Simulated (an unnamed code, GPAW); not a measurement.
# How MgNiTe2 (model structure) absorbs and reflects light, part 3 of 3

Aim: the dielectric function of MgNiTe2 (model structure), and the optical constants that follow from it. The cell was made here by substitution or stacking, whether or not such a phase is known. It was built so: 1 of the 2 Ni atoms of the cell replaced by Mg in the P6_3/mmc structure of NiTe. The cell is first relaxed with the unnamed code.

GPAW 26.7.0; DFT, PBE, plane-wave PAW (GPAW data sets), scalar-relativistic, RPA, optical limit.

So far. Step 3 (Ground state): There are states at the Fermi level within the smearing, so the occupations stay smeared and the carriers get a Drude term.

## (5) Dielectric function, RPA

Local fields let the induced charge screen the field inside the cell, which as a rule lowers ε, most along directions where the density is uneven.

This step: DFT, PBE, plane-wave PAW (GPAW data sets), scalar-relativistic, RPA, optical limit (GPAW 26.7.0).

The input, df.py:

```python
from gpaw.response.df import DielectricFunction

df = DielectricFunction('full.gpw', frequencies={'type': 'nonlinear', 'domega0': 0.03, 'omega2': 8},
                        ecut=80,
                        eta=0.1,
                        nbands=62,
                        rate=0.1,
                        txt='df.txt')
for direction in ['x', 'z']:
    df.get_dielectric_function(xc='RPA', direction=direction, filename=f'df_{direction}.csv')
```

Started as:

```sh
OMP_NUM_THREADS=1 python df.py
```

Numbers of over 12 decimals in the logs are rounded to 6 here.

The program printed:

```text
Using integrator: PointIntegrator
NonLinearFrequencyDescriptor(from 0.000 to 106.549 eV, 546 points)
Nonperiodic BCs:  [False False False]
Using integrator: PointIntegrator
NonLinearFrequencyDescriptor(from 0.000 to 106.549 eV, 546 points)
Nonperiodic BCs:  [False False False]
Using integrator: PointIntegrator

Calculating chi0 body with:
    Ground state adapter containing:
    Number of spins: 2
    Number of kpoints: 864
    Number of irreducible kpoints: 100
    Number of completely occupied states: 17
    Number of partially occupied states: 20

    Linear response parametrization:
    q_c: [0.0, 0.0, 0.0]
    Number of frequency points: 546
    Planewave cutoff: 80.0
    Number of bands: 62
    Number of planewaves: 135
    Broadening (eta): 0.1

Integrating chi0 body.

Symmetries of q_c:
    Direct symmetries (Uq -> q): 12
    Indirect symmetries (TUq -> q): 0
In total 12 allowed symmetries.

100 groups of equivalent kpoints. 88.425926% reduction.

Integral kind: spectral function

Calculating chi0 optical extensions with:
    Ground state adapter containing:
    Number of spins: 2
    Number of kpoints: 864
    Number of irreducible kpoints: 100
    Number of completely occupied states: 17
    Number of partially occupied states: 20

    Linear response parametrization:
    Number of frequency points: 546
    Planewave cutoff: 80.0
    Number of bands: 62
    Number of planewaves: 135
    Broadening (eta): 0.1
Integrating chi0 head and wings.

Symmetries of q_c:
    Direct symmetries (Uq -> q): 12
    Indirect symmetries (TUq -> q): 0
In total 12 allowed symmetries.

100 groups of equivalent kpoints. 88.425926% reduction.

Integral kind: spectral function wings

Calculating drude chi0 with:
    Number of frequency points:546
    Plasma frequency decay rate: 0.1 eV

    Ground state adapter containing:
    Number of spins: 2
    Number of kpoints: 864
    Number of irreducible kpoints: 100
    Number of completely occupied states: 17
    Number of partially occupied states: 20

Symmetries of q_c:
    Direct symmetries (Uq -> q): 12
    Indirect symmetries (TUq -> q): 0
In total 12 allowed symmetries.

100 groups of equivalent kpoints. 88.425926% reduction.

Integral kind: intraband
Plasma frequency:
[[3.08-0.j 0.  +0.j 0.  +0.j]
 [0.  +0.j 3.08-0.j 0.  +0.j]
 [0.  +0.j 0.  +0.j 4.52-0.j]]
```

This step gave:

| Item | Value |
| --- | --- |
| centre of weight of the strongest loss peak in the window | 17.00 eV |

Some rows of df_x.csv (energy; Re and Im without local fields; Re and Im with them):

```text
0.000000, 1080.004599, -0.000000, 1076.886904, -0.000000
0.555532, -15.521817, 78.587127, -16.091592, 76.037762
1.143969, -8.922612, 19.739955, -9.044611, 18.948720
1.768324, -1.619653, 12.382075, -2.139289, 11.975279
2.431988, 1.549237, 6.270521, 0.941424, 5.899789
3.138794, 4.452670, 7.262495, 3.632425, 6.671949
3.893091, 3.989403, 8.506689, 3.176275, 7.549638
4.699832, -0.052852, 9.484099, -0.097444, 8.575325
5.564682, 0.277407, 9.412542, 0.527914, 7.830727
6.494155, -2.578133, 7.319740, -1.704019, 6.428494
7.495775, -2.587047, 4.412014, -2.014711, 3.901114
8.578281, -2.646482, 2.583505, -2.144501, 2.662008
9.751884, -1.792235, 1.774875, -1.452479, 1.810205
11.028587, -1.041466, 1.226250, -0.853813, 1.149208
12.422601, -0.837081, 0.799480, -0.622096, 0.932902
13.950874, -0.437384, 0.596959, -0.340007, 0.659868
15.633783, -0.150345, 0.408182, -0.064518, 0.429111
17.496047, 0.067999, 0.270150, 0.140170, 0.306658
19.567954, 0.242639, 0.209482, 0.308173, 0.251280
21.887015, 0.387969, 0.155859, 0.436531, 0.200683
24.500258, 0.495322, 0.121291, 0.543647, 0.175218
```

Sum at mesh points, not converged in k. Im ε against photon energy; read off at these points:

```
photon energy (eV)  E ∥ x  E ∥ z
               0.5   87.5   84.9
               1.0   20.9   13.7
               1.5   11.6   11.1
               2.0   9.13   9.67
               2.5   5.57   7.25
               3.0   6.53   5.95
               3.5   7.76   5.46
               4.0   7.58   6.60
               4.5   9.18   6.69
               5.0   7.06   8.97
               5.5   7.59   6.58
               6.0   6.52   5.82
               6.5   6.42   5.76
               7.0   5.27   4.58
               7.5   3.90   4.00
               8.0   3.70   3.49
               8.5   2.77   2.55
               9.0   2.40   2.28
               9.5   1.88   1.71
              10.0   1.65   1.54
              10.5   1.37   1.12
              11.0   1.13   1.01
              11.5   1.05  0.864
              12.0   1.08  0.892
              12.5  0.909  0.839
              13.0  0.817  0.842
              13.5  0.760  0.682
              14.0  0.669  0.626
              14.5  0.519  0.596
              15.0  0.484  0.532
              15.5  0.436  0.471
              16.0  0.403  0.434
              16.5  0.392  0.395
              17.0  0.344  0.376
              17.5  0.307  0.383
              18.0  0.272  0.349
              18.5  0.326  0.352
              19.0  0.288  0.357
              19.5  0.254  0.397
              20.0  0.243  0.359
              20.5  0.231  0.376
              21.0  0.231  0.311
              21.5  0.206  0.301
              22.0  0.196  0.286
              22.5  0.185  0.266
              23.0  0.187  0.261
              23.5  0.189  0.231
              24.0  0.179  0.240
              24.5  0.175  0.211
              25.0  0.180  0.194
              25.5  0.155  0.173
```

Values under 1 per cm are given as 1; sum at mesh points, not converged in k. Absorption coefficient against photon energy:

```
photon energy (eV)  E ∥ x (1/cm)  E ∥ z (1/cm)
              1.01         4.4e5         5.0e5
              1.99         4.8e5         5.5e5
              3.02         4.3e5         5.2e5
              3.98         6.3e5         6.1e5
              4.98         9.4e5         9.8e5
              6.02         1.2e6         1.1e6
              6.99         1.4e6         1.3e6
              8.03         1.4e6         1.4e6
              9.02         1.4e6         1.4e6
             10.03         1.4e6         1.3e6
             11.03         1.2e6         1.2e6
             12.02         1.2e6         1.0e6
             13.00         1.1e6         1.0e6
             14.04         1.1e6         8.7e5
             14.96         8.9e5         8.3e5
             16.03         7.4e5         7.0e5
             16.96         6.5e5         5.9e5
             18.05         4.6e5         5.2e5
             18.97         5.0e5         4.9e5
             20.06         4.0e5         5.3e5
             20.95         3.8e5         5.1e5
             22.02         3.2e5         4.6e5
             23.01         3.0e5         4.3e5
             24.04         2.9e5         4.1e5
             24.97         3.1e5         3.4e5
```

Sum at mesh points, not converged in k. Table of reflectivity at normal incidence by photon energy; read off at these points:

```
photon energy (eV)  E ∥ x (%)  E ∥ z (%)
               1.0       69.3       81.5
               2.0       45.3       53.0
               3.0       28.7       33.6
               4.0       31.5       29.7
               4.7       39.9       31.5
               5.0       35.7       37.8
               6.0       37.5       36.7
               7.0       44.0       41.7
               8.0       43.1       42.5
               8.5       47.3       44.0
               9.0       43.4       44.4
              10.0       44.4       42.3
              10.3       45.5       47.5
              11.0       39.3       40.6
              12.0       35.1       32.0
              13.0       34.1       27.4
              14.0       31.9       23.1
              15.0       29.1       22.3
              16.0       23.4       17.7
              17.0       18.8       12.3
              18.0       11.8       9.29
              19.0       10.4       5.63
              20.0       7.19       5.86
              21.0       5.60       6.21
              22.0       4.37       4.85
              23.0       3.30       4.22
              24.0       2.94       3.51
              25.0       2.59       3.15
```

Sum at mesh points, not converged in k. Im ε, E ∥ x against photon energy; read off at these points:

```
photon energy (eV)  without local fields  with local fields
               0.5                  90.5               87.5
               1.0                  21.7               20.9
               2.0                  9.50               9.13
               3.0                  7.00               6.53
               4.0                  8.63               7.58
               5.0                  8.06               7.06
               6.0                  7.70               6.52
               7.0                  5.79               5.27
               8.0                  3.94               3.70
               9.0                  2.40               2.40
              10.0                  1.59               1.65
              11.0                  1.20               1.13
              12.0                 0.974               1.08
              13.0                 0.712              0.817
              14.0                 0.600              0.669
              15.0                 0.435              0.484
              16.0                 0.377              0.403
              17.0                 0.311              0.344
              18.0                 0.261              0.272
              19.0                 0.226              0.288
              20.0                 0.199              0.243
              21.0                 0.180              0.231
              22.0                 0.151              0.196
              23.0                 0.147              0.187
              24.0                 0.125              0.179
              25.0                 0.110              0.180
```

Sum at mesh points, not converged in k. Loss function −Im 1/ε at q → 0 against energy loss; read off at these points:

```
energy loss (eV)   E ∥ x   E ∥ z
             1.0  0.0332  0.0199
             2.0   0.106  0.0866
             3.0   0.123   0.168
             4.0   0.109   0.133
             5.0   0.142   0.109
             6.0   0.152   0.169
             7.0   0.159   0.184
             8.0   0.206   0.218
             9.0   0.273   0.275
            10.0   0.345   0.390
            11.0   0.557   0.589
            12.0   0.665   0.875
            13.0   0.897    1.04
            14.0    1.19    1.55
            15.0    1.84    1.86
            16.0    2.47    2.25
            16.2    2.49    2.36
            17.0    2.78    2.10
            18.0    2.24    1.77
            18.9    2.01    1.26
            19.0    2.00    1.22
            20.0    1.42    1.25
            21.0    1.12    1.31
            22.0   0.845    1.07
            23.0   0.666   0.940
            24.0   0.598   0.797
            25.0   0.552   0.660
```

Optical constants at common wavelengths, from n + ik = √ε:

```
wavelength (nm)   n x    k x  R (%) x  1/α x   n z    k z  R (%) z    1/α z
           1064  2.40  3.833     63.5  22 nm  1.52  3.904     71.9    22 nm
            532  1.85  1.705     32.9  25 nm  1.84  2.117     41.4    20 nm
            450  2.31  1.476     29.7  24 nm  1.81  1.947     38.1    18 nm
            405  2.32  1.411     28.7  23 nm  1.71  1.640     31.8    20 nm
            365  2.48  1.570     31.9  19 nm  1.90  1.518     29.1    19 nm
            308  2.45  1.560     31.6  16 nm  2.17  1.519     29.7    16 nm
            248  1.91  1.849     35.7  11 nm  2.27  1.975     37.8  10.0 nm
```

A polished face would reflect 41 % of daylight and look faintly orange (CIE x = 0.349, y = 0.345 under D65).

## (6) Outcome

```
centre of weight of the strongest loss peak in the window, first axis : 17.0 eV
```

**Reading.** At this level (PBE, RPA) MgNiTe2 is a metal. The mesh is too coarse to trust the carriers' weight, the reflectivity or the colour to better than tens of per cent. The cell grew by 14.1 % in volume. A polished face would reflect 41 % of daylight and look faintly orange (CIE x = 0.349, y = 0.345 under D65). The carriers' damping of 0.1 eV is typed, not computed; it shapes the response at the lowest energies. Spin-orbit coupling is left out although heavy atoms are present. The magnetic state comes from one start and need not be the lowest. The curves end at 26 eV, about where the summed bands run out. The cell grew by 14 % in the relaxation, which can come from the guessed start or, where layers or molecules are weakly bound, from the missing dispersion term; a larger cell lowers ε. In this version of GPAW the matrix elements of the optical limit are incomplete, which can lower ε − 1 by up to a tenth where first-row anions or d states rule, and shift it by more in d metals. GPAW's carrier term has the form −ωp²/(ω + i·rate)², which damps like twice the rate and fails at low energy, so the curves leave the lowest energies out. The sum runs over mesh points 0.17 Å⁻¹ apart with no interpolation, so peaks are partly noise of the mesh, and the Drude plasma energy, a sum over the Fermi surface, isn't converged.

[Machine, clock and banner lines and Python warnings are left out of the logs.]

[Logs are printed without paths, hosts, clocks, repeated set-up lines and the standing remarks that a program may print on its own settings, such as how far it seeks lower states.]

[Hosts, paths, dates, database ids (printed as entryN), source tags and the programs' standing remarks are cut or masked in the printed files.]
